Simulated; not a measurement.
# H6PbCNCl3 (Pm): band gap by G0W0 on HSE06, part 2 of 2

Wanted: the gap of H6PbCNCl3 (Pm) with a many-body correction, and the time that it takes.

HSE06, then G0W0 on it, plane waves, PAW. Known limits of the many-body steps: finite bands, screening cutoff and k mesh; no spin-orbit coupling in G0W0.

So far. Step 2 (The starting point: HSE06): Over mesh and listed points the gap is 3.322 eV, from k = (-0.500, 0.500, 0.500) to k = (-0.500, 0.450, 0.500). The least direct gap found is 3.330 eV, at k = (-0.500, 0.500, 0.500). On the 4×4×4 mesh alone the same run gives 3.330 eV, so that mesh misses an edge of HSE06: 3.330 − 3.322 = +0.008 eV.

In doubt: masses and optical values from hybrid runs of this build are listed as unsure (step 3), which bears on the screening that GW takes from such a start.

## 3. G0W0 on the 2×2×2 mesh

G0W0 replaces the xc potential by a self-energy built once from the orbitals of the start. Levels are corrected in the window of bands that the input names, at points of the mesh.

This step: G0W0 on HSE06, plane waves, PAW.

The input, input.yaml:

```yaml
crystal:
  lattice:
    - [5.752832, 0.0, 0.0]
    - [0.0, 5.764671, 0.0]
    - [-0.002604, 0.0, 5.855201]
  atoms:
    - { symbol: H, position: [0.879476, 0.5, 0.790423] }
    - { symbol: H, position: [0.813252, 0.344072, 0.047387] }
    - { symbol: H, position: [0.813252, 0.655928, 0.047387] }
    - { symbol: H, position: [0.229661, 0.354316, 0.978538] }
    - { symbol: H, position: [0.229661, 0.645684, 0.978538] }
    - { symbol: H, position: [0.170957, 0.5, 0.216412] }
    - { symbol: Pb, position: [0.473988, 0.0, 0.483874] }
    - { symbol: C, position: [0.894268, 0.5, 0.976848] }
    - { symbol: "N", position: [0.144932, 0.5, 0.040731] }
    - { symbol: Cl, position: [0.427891, 0.0, 0.975558] }
    - { symbol: Cl, position: [0.429192, 0.5, 0.520036] }
    - { symbol: Cl, position: [0.971826, 0.0, 0.43966] }
kpoints:
  mp_grid: { grid: [2, 2, 2] }
hamiltonian:
  xc: hse06
scf:
  occupations: { method: fixed }
gw:
  n_empty_bands: 414
  ecut_chi: 96
  qp_bands: [v4, c4]
  qp_kpoints: band_edges
  screening: { model: contour_deformation }
```

Run with:

```
dft run input.yaml --threads 3 --pin off --max-ram 92160MiB --backend cuda --events-out ev --progress --plain --runs-dir out --devices 1 --max-vram 13GiB
```

Numbers of over 12 decimals in the logs are rounded to 6 here.

Log:

```text
exact exchange: scf.exx.singularity resolves to wigner_seitz, which cuts the screened interaction at the faces of the exchange supercell's Wigner-Seitz cell, so that each pair interacts once, at the shortest of its separations (the periodic images that this leaves out come, for a point-like exchange hole, to about 0.001 eV on a filled level). The cut falls within the interaction's reach, and what an exchange supercel [...]
GPUs: using 1 of 1 available (devices: 1).
[...]
GPU FFT provider: cuFFT
GPU libraries: cuBLAS 13.8.2, cuFFT 12.4.0, cuSOLVER 12.3.4
Crystal: 12 atoms, lattice volume = 194.177 Å³
Basis set: ecut = 420 eV, 3807 PW (Γ)
Bands: 37, of which v1, the nominal top of the filled ones, is band 25 counted from 1 (24 counted from 0)
Symmetry: 2 space group operations
[...]
k-points: 8
[...]
GPU buffer pool allocated for 64000 grid points (all kernels)
[...]
SCF iter   1: F=—  HF=-15882.082585 eV  |F-HF|=—  |Δ(HF+E_count)|=         —  Δρ=3.61e-3  dr2=3.22e-2  ethr=1.77e-3  ⟨swp⟩=9.9  Hψ=1555  notcnv=0
[...]
SCF iter   3: F=-15882.073921 eV  HF=-15882.073914 eV  |F-HF|=7.67e-6  |Δ(HF+E_count)|=   6.89e-4  Δρ=6.31e-4  dr2=4.96e-4  ethr=6.60e-6  ⟨swp⟩=3.0  Hψ=775  notcnv=0
SCF 1 stopped early in 3 iterations: F = -15882.073921 eV  dr2 = 4.96e-4
[...]
GPU FFT provider: cuFFT
GPU libraries: cuBLAS 13.8.2, cuFFT 12.4.0, cuSOLVER 12.3.4
[...]
GPU buffer pool allocated for 64000 grid points (all kernels)
[...]
Frozen-core exchange: fock
SCF iter   1: F=—  HF=-15887.922014 eV  |F-HF|=—  |Δ(HF+E_count)|=         —  Δρ=4.75e-3  dr2=3.55e-2  ethr=9.91e-6  ⟨swp⟩=8.4  Hψ=1518  notcnv=0
[...]
SCF iter   5: F=-15887.918537 eV  HF=-15887.918543 eV  |F-HF|=5.81e-6  |Δ(HF+E_count)|=   7.49e-5  Δρ=5.86e-5  dr2=8.53e-6  ethr=3.12e-8  ⟨swp⟩=5.6  Hψ=981  notcnv=0
SCF 2 stopped early in 5 iterations: F = -15887.918537 eV  dr2 = 8.53e-6
hybrid outer 1: dexx = +1.029e-2 eV, tail = 3.80e-5 eV
GPU FFT provider: cuFFT
GPU libraries: cuBLAS 13.8.2, cuFFT 12.4.0, cuSOLVER 12.3.4
GPU buffer pool allocated for 64000 grid points (all kernels)
[...]
Frozen-core exchange: fock
SCF iter   1: F=—  HF=-15887.918444 eV  |F-HF|=—  |Δ(HF+E_count)|=         —  Δρ=2.40e-5  dr2=7.65e-7  ethr=3.80e-7  ⟨swp⟩=4.2  Hψ=719  notcnv=0
[...]
SCF iter   3: F=-15887.918444 eV  HF=-15887.918444 eV  |F-HF|=3.81e-9  |Δ(HF+E_count)|=   3.72e-8  Δρ=4.54e-6  dr2=1.23e-8  ethr=1.91e-11  ⟨swp⟩=2.4  Hψ=1451  notcnv=0
SCF 3 converged in 3 iterations: F = -15887.918444 eV  dr2 = 1.23e-8
[...]
NSCF: frozen V_eff on 8 k-points
Exchange-term sweep: 0 of 8 (spin, k) points
Exchange-term sweep: 1 of 8 (spin, k) points
Exchange-term sweep: 2 of 8 (spin, k) points
Exchange-term sweep: 3 of 8 (spin, k) points
Exchange-term sweep: 4 of 8 (spin, k) points
Exchange-term sweep: 5 of 8 (spin, k) points
Exchange-term sweep: 6 of 8 (spin, k) points
Exchange-term sweep: 7 of 8 (spin, k) points
Exchange-term sweep: 8 of 8 (spin, k) points
G₀W₀ screening: q 1/8
[... further progress lines ...]
[...]
Free energy (F): -15887.918444 eV
Frozen-core exchange: fock
[...]
Internal energy: -15887.918444 eV  (E = F + TS)
E sigma→0 (E₀):  -15887.918444 eV
Fermi energy:    1.152507 eV
[...]
--- Band table (eV; the first three rows and the last of 8) ---
  k-point 0: bands = [... 21 lower, -1.0729, -0.9322, -0.5879, -0.5594, 6.6051, 7.6087, 7.7917, 8.2372, ... 4 higher]
  k-point 1: bands = [... 21 lower, -0.8916, -0.8511, -0.6026, -0.3169, 5.2448, 7.4927, 7.6914, 8.0444, ... 4 higher]
  k-point 2: bands = [... 21 lower, -0.9473, -0.7681, -0.5878, -0.2552, 5.3829, 7.2371, 7.8549, 8.0599, ... 4 higher]
  k-point 7: bands = [... 21 lower, -0.9119, -0.4214, -0.4072, 1.1525, 4.5237, 4.5506, 4.7794, 8.0780, ... 4 higher]
  guard bands above this table: 4 of the run's 37 bands. The solve was not asked for them (output.publish_guard_bands: true or output.eigenvalues: true publishes all)
--- G₀W₀: contour deformation, 6 samples at zero and on the imaginary axis and 1 off it, 8 q-points, 414 empty bands' worth ---
  eigenvalues of the whole cell's RPA ε∞ on this k-mesh (on a slab, of 1 + 4πα/V) = 3.5008, 3.6794, 3.9811; static W/v taken at q = 0 is 0.268743
  gw.qp_kpoints: band_edges: 8 of 8 stored k-points solved, in 1 pass; an edge of the gap read off the rows below is read off those points alone
    ik  band        ε_KS         Σx   Σc(E_QP)       V_xc       Z   E_QP_lin       E_QP  E_QP is
     0    22     -1.0729   -20.5040     2.8572   -17.0344  0.7704    -1.6922    -1.6852  root
     0    23     -0.9322   -20.4777     2.8421   -17.0194  0.7697    -1.5556    -1.5484  root
     0    24     -0.5879   -20.4158     2.8782   -16.9064  0.7669    -1.2270    -1.2192  root
     0    25     -0.5594   -20.4287     2.8757   -16.9279  0.7666    -1.1921    -1.1845  root
     0    26      6.6051    -3.9554    -3.2588    -7.4995  0.8392     6.8915     6.8904  root
     0    27      7.6087    -7.9479    -3.6121   -12.0673  0.7971     8.1216     8.1160  root
     0    28      7.7917    -7.8462    -3.6569   -12.0223  0.7962     8.3167     8.3110  root
     0    29      8.2372    -6.2442    -3.4971   -10.1823  0.8095     8.6809     8.6782  root
     1    22     -0.8916   -20.6061     2.8602   -17.1290  0.7706    -1.5155    -1.5084  root
     1    23     -0.8511   -20.0840     2.8094   -16.6341  0.7678    -1.4996    -1.4915  root
     1    24     -0.6026   -20.3696     2.8763   -16.8604  0.7668    -1.2433    -1.2355  root
     1    25     -0.3169   -20.7097     2.2569   -17.9029  0.7817    -0.8719    -0.8669  root
     1    26      5.2448    -8.3357    -3.3950   -12.2920  0.8121     5.8109     5.8061  root
     1    27      7.4927    -8.4691    -3.6065   -12.6295  0.7953     8.0525     8.0466  root
     1    28      7.6914    -6.4213    -3.4791   -10.3577  0.8117     8.1525     8.1488  root
     1    29      8.0444    -4.6975    -3.4251    -8.5629  0.8305     8.4872     8.4847  root
     2    22     -0.9473   -20.6851     2.8652   -17.2034  0.7720    -1.5708    -1.5638  root
     2    23     -0.7681   -20.0737     2.8644   -16.5546  0.7676    -1.4312    -1.4227  root
     2    24     -0.5878   -20.4039     2.8700   -16.9074  0.7668    -1.2219    -1.2143  root
     2    25     -0.2552   -20.8152     2.1660   -18.1115  0.7830    -0.7977    -0.7930  root
     2    26      5.3829    -8.4083    -3.4196   -12.4064  0.8119     5.9665     5.9614  root
     2    27      7.2371    -8.1622    -3.5463   -12.2339  0.7996     7.7679     7.7625  root
     2    28      7.8549    -8.6993    -3.6579   -12.9282  0.7906     8.4314     8.4260  root
     2    29      8.0599    -4.4040    -3.3861    -8.2084  0.8325     8.4806     8.4782  root
     3    22     -0.9323   -20.3908     2.8360   -16.9250  0.7711    -1.5694    -1.5620  root
     3    23     -0.7377   -20.2946     2.8327   -16.8198  0.7702    -1.3877    -1.3798  root
     3    24     -0.7350   -20.0815     2.8377   -16.5967  0.7681    -1.3904    -1.3821  root
     3    25      0.3473   -20.6248     1.8109   -18.2893  0.7908    -0.1814    -0.1773  root
     3    26      4.8927    -7.8866    -3.3481   -11.7597  0.8158     5.4217     5.4177  root
     3    27      4.9831    -7.8650    -3.3624   -11.7624  0.8161     5.5222     5.5181  root
     3    28      7.5204    -8.4740    -3.5646   -12.5887  0.7953     8.0768     8.0704  root
     3    29      8.5143    -4.8101    -3.6041    -8.9719  0.8299     9.0764     9.0720  root
     4    22     -0.9722   -20.7086     2.8466   -17.2477  0.7729    -1.5935    -1.5866  root
     4    23     -0.7060   -20.1945     2.9029   -16.6266  0.7663    -1.3799    -1.3710  root
     4    24     -0.6777   -20.2282     2.8971   -16.6787  0.7662    -1.3386    -1.3301  root
     4    25      0.1347   -20.8163     2.1391   -18.1453  0.7819    -0.4019    -0.3972  root
     4    26      5.4168    -8.3708    -3.3942   -12.3433  0.8132     6.0002     5.9951  root
     4    27      6.9681    -4.9682    -3.4658    -8.8603  0.8327     7.3969     7.3944  root
     4    28      7.4233    -8.1596    -3.5944   -12.2943  0.7976     7.9693     7.9636  root
     4    29      7.4425    -8.3647    -3.6109   -12.5325  0.7962     8.0050     7.9993  root
[...]
6    26      4.9384    -7.8135    -3.3645   -11.7122  0.8168     5.4767     5.4726  root
     6    27      5.0889    -7.8859    -3.3616   -11.7910  0.8167     5.6367     5.6324  root
     6    28      7.0593    -8.4598    -3.5370   -12.5469  0.7991     7.6156     7.6095  root
     6    29      8.1296    -5.5029    -3.5965    -9.6667  0.8286     8.7014     8.6969  root
     7    22     -0.9119   -20.6959     2.8352   -17.2475  0.7727    -1.5318    -1.5251  root
     7    23     -0.4214   -20.7274     2.8528   -17.2609  0.7692    -1.0422    -1.0352  root
     7    24     -0.4072   -20.7431     2.8502   -17.2745  0.7695    -1.0329    -1.0257  root
     7    25      1.1525   -20.5482     1.5311   -18.5055  0.7958     0.6372     0.6409  root
     7    26      4.5237    -7.3118    -3.3241   -11.1256  0.8198     5.0168     5.0134  root
     7    27      4.5506    -7.2497    -3.3288   -11.0723  0.8206     5.0477     5.0443  root
     7    28      4.7794    -7.4468    -3.3181   -11.2649  0.8203     5.2830     5.2795  root
     7    29      8.0780    -3.9193    -3.4390    -7.8056  0.8352     8.5281     8.5254  root
```

The job ended after 43 s (1 × NVIDIA H100 80GB HBM3 (shared by 6 runs) with 3 threads of AMD EPYC 7R13 (Zen 3), shared host; peak memory 1.7 GiB).

Numbers from this step:

```yaml
bands_summed: 439
rpa_eps_infinity_on_this_mesh_eigenvalues: 3.501, 3.679, 3.981
plane_waves_in_the_screening_matrix: 437
q_points_in_the_mesh: 8
g0w0_gap_over_the_corrected_points: 4.373 eV
k_of_the_valence_top: -0.5, -0.5, -0.5
k_of_the_conduction_bottom: -0.5, -0.5, -0.5
starting_gap_on_the_mesh: 3.371 eV
z_at_the_valence_top: 0.7958
z_at_the_conduction_bottom: 0.8198
least_direct_g0w0_gap_over_the_corrected_points: 4.373 eV
```

Over all 8 irreducible mesh points the G0W0 gap is 4.373 eV, direct, at k = (-0.500, -0.500, -0.500). The HSE06 gap of this run on the mesh is 3.371 eV. The two states that bound the G0W0 gap lie that far apart at the start, so the correction of the gap is 4.373 − 3.371 = +1.002 eV. The start of this run differs from the step before in mesh (4×4×4 and 2×2×2).

Labels follow the order of the start: v1 is the top filled band, c1 the lowest empty one; levels that stay degenerate share a row, the window can cut a multiplet, doubted levels are not marked in this list, bands outside the window were not corrected, and the list may be a part of the corrected levels. The levels before and after the correction (eV, zero at the valence-band top of each column):

```tsv
	conduction bottom	valence top
HSE06	3.37	0.00
G0W0	4.37	0.00
```

```tsv
	level	occupation	energy (eV)
HSE06	(-0.5 -0.5 -0.5) v4	2	-2.064
HSE06	(-0.5 -0.5 -0.5) v3	2	-1.574
HSE06	(-0.5 -0.5 -0.5) v2	2	-1.560
HSE06	(-0.5 -0.5 -0.5) v1	2	0.000
HSE06	(-0.5 -0.5 -0.5) c1	0	3.371
HSE06	(-0.5 -0.5 -0.5) c2	0	3.398
HSE06	(-0.5 -0.5 -0.5) c3	0	3.627
HSE06	(-0.5 -0.5 -0.5) c4	0	6.926
G0W0	(-0.5 -0.5 -0.5) v4	2	-2.166
G0W0	(-0.5 -0.5 -0.5) v3	2	-1.676
G0W0	(-0.5 -0.5 -0.5) v2	2	-1.667
G0W0	(-0.5 -0.5 -0.5) v1	2	0.000
G0W0	(-0.5 -0.5 -0.5) c1	0	4.373
G0W0	(-0.5 -0.5 -0.5) c2	0	4.403
G0W0	(-0.5 -0.5 -0.5) c3	0	4.639
G0W0	(-0.5 -0.5 -0.5) c4	0	7.885
```

The parts of the quasiparticle energy for the two states that bound the G0W0 gap, in eV on the run's own scale (QP = start + Σx + Σc − Vxc, with Σc at the quasiparticle energy):

```tsv
edge	k	band	start	Σx	Σc	Vxc	Z	QP
valence top	(-0.500, -0.500, -0.500)	25	1.153	−20.548	1.531	−18.506	0.796	0.641
conduction bottom	(-0.500, -0.500, -0.500)	26	4.524	−7.312	−3.324	−11.126	0.820	5.013
```

For a hybrid start, Vxc holds its share of exact exchange.

## 4. The runs together

Each gap is the least one over the points named; times are wall times on shared hosts, not benchmarks. A G0W0 time includes the run's own self-consistent start. Runs with listed points see these and the mesh alone, so an edge that moves elsewhere is missed. Symmetry makes (-0.500, 0.500, 0.500) and (-0.500, -0.500, -0.500) one point.

```tsv
level	mesh	files, cutoff	bands summed, screening	points	gap (eV)	valence top	conduction bottom	least direct gap (eV)	time
HSE06	4×4×4	soft_2 PAW, 420 eV	-	mesh and listed points	3.322	(-0.500, 0.500, 0.500)	(-0.500, 0.450, 0.500)	3.330	42 s
G0W0@HSE06	2×2×2	soft_2 PAW, 420 eV	439, 96 eV	all 8 irreducible mesh points	4.373	(-0.500, -0.500, -0.500)	(-0.500, -0.500, -0.500)	4.373	43 s
```

## 5. What came out

| Property | Result |
| --- | --- |
| HSE06 gap over mesh and listed points | 3.322 eV, from k = (-0.500, 0.500, 0.500) to k = (-0.500, 0.450, 0.500) |
| G0W0@HSE06 gap over all 8 irreducible mesh points | 4.373 eV, direct, at k = (-0.500, -0.500, -0.500) |
| GW settings | 2×2×2 mesh, 414 empty bands, screening to 96 eV |
| known limits | finite bands, screening cutoff and k mesh; no spin-orbit coupling in G0W0 |

What this shows: Over all 8 irreducible mesh points the G0W0 gap is 4.373 eV, direct, at k = (-0.500, -0.500, -0.500). The HSE06 gap of this run on the mesh is 3.371 eV. The two states that bound the G0W0 gap lie that far apart at the start, so the correction of the gap is 4.373 − 3.371 = +1.002 eV. The valence state moves by 0.641 − 1.153 = −0.512 eV and the conduction state by 5.013 − 4.524 = +0.489 eV, on the run's own scale; how far single levels stand from their limit in bands is not shown. Over mesh and listed points, HSE06 puts the conduction bottom at k = (-0.500, 0.450, 0.500), where no G0W0 correction was computed. The G0W0 gap over the whole zone is therefore not known from this run; at its settings it can only be equal to or under the 4.373 eV found, and no correction is carried over from another point. For the start itself the gap is 3.322 eV over mesh and listed points and 3.371 eV on the mesh of the G0W0 run, in runs that differ in mesh (4×4×4 and 2×2×2). No second run with other bands and screening cutoff is shown, so the distance to the basis limit is not known. On another start, G0W0@r2SCAN runs of this series (2×2×2 mesh, soft_2 PAW; not shown as steps) give 4.037 eV with 171 bands and 48 eV, 4.165 eV with 439 bands and 96 eV and 4.316 eV with 917 bands and 160 eV. G0W0 on other starts in this series, not shown as steps and not all at these settings: 4.165 eV on r2SCAN (2×2×2, soft_2 PAW, 439 bands, 96 eV) and 3.719 eV on LDA (2×2×2, soft_2 PAW, 439 bands, 96 eV). Two runs of this series at another level, not shown as steps, test spin-orbit coupling. r2SCAN+SOC against r2SCAN: 1.709 − 2.943 = −1.234 eV, with the same mesh, set of files (read in its fully relativistic form for the spin-orbit run) and cutoff, and both edges at the same k points. The spin-orbit run sees mesh and listed points alone, so its gap is an upper bound: the coupling can move an edge off these points, the more so as this crystal has no centre of inversion, and the change over the zone, its sign included where it is small, is not known. What spin-orbit coupling does to the G0W0 levels was not computed, so no sum with the G0W0 gap is formed. The G0W0 runs are scalar-relativistic. No pair of G0W0 runs that differ in the mesh alone is shown (2×2×2 is a supercell whose nearest images lie 12 Å apart), so the error from the mesh is not known here. G0W0 is shown with one set of atomic data (soft_2 PAW), so the error from the files is not known here.

[Paths, hosts, dates, memory and timing lines, banners, echoed tables and standing remarks are left out of the program output.]

[Logs are printed without paths, hosts, clocks, repeated set-up lines and the standing remarks that a program may print on its own settings, such as how far it seeks lower states.]

[Runs of the session that timed out or met a known fault of the program may be left out.]

[Cells called generated may have been cut or substituted from an entry of the Crystallography Open Database or the Materials Project.]

[Hosts, paths, dates, database ids (printed as entryN), source tags and the programs' standing remarks are cut or masked in the printed files.]

[Where an RPA ε∞ is given, it is that of the G0W0 mesh and is not shown converged in it. Names of k-points follow the symmetry that the program found, which can be lower than the space group named. Band edges on a path are those of the sampled points; other points can move an edge, and change direct to indirect where valleys lie close.]

[Hybrid gaps are those of their k-mesh and are not shown converged in it.]
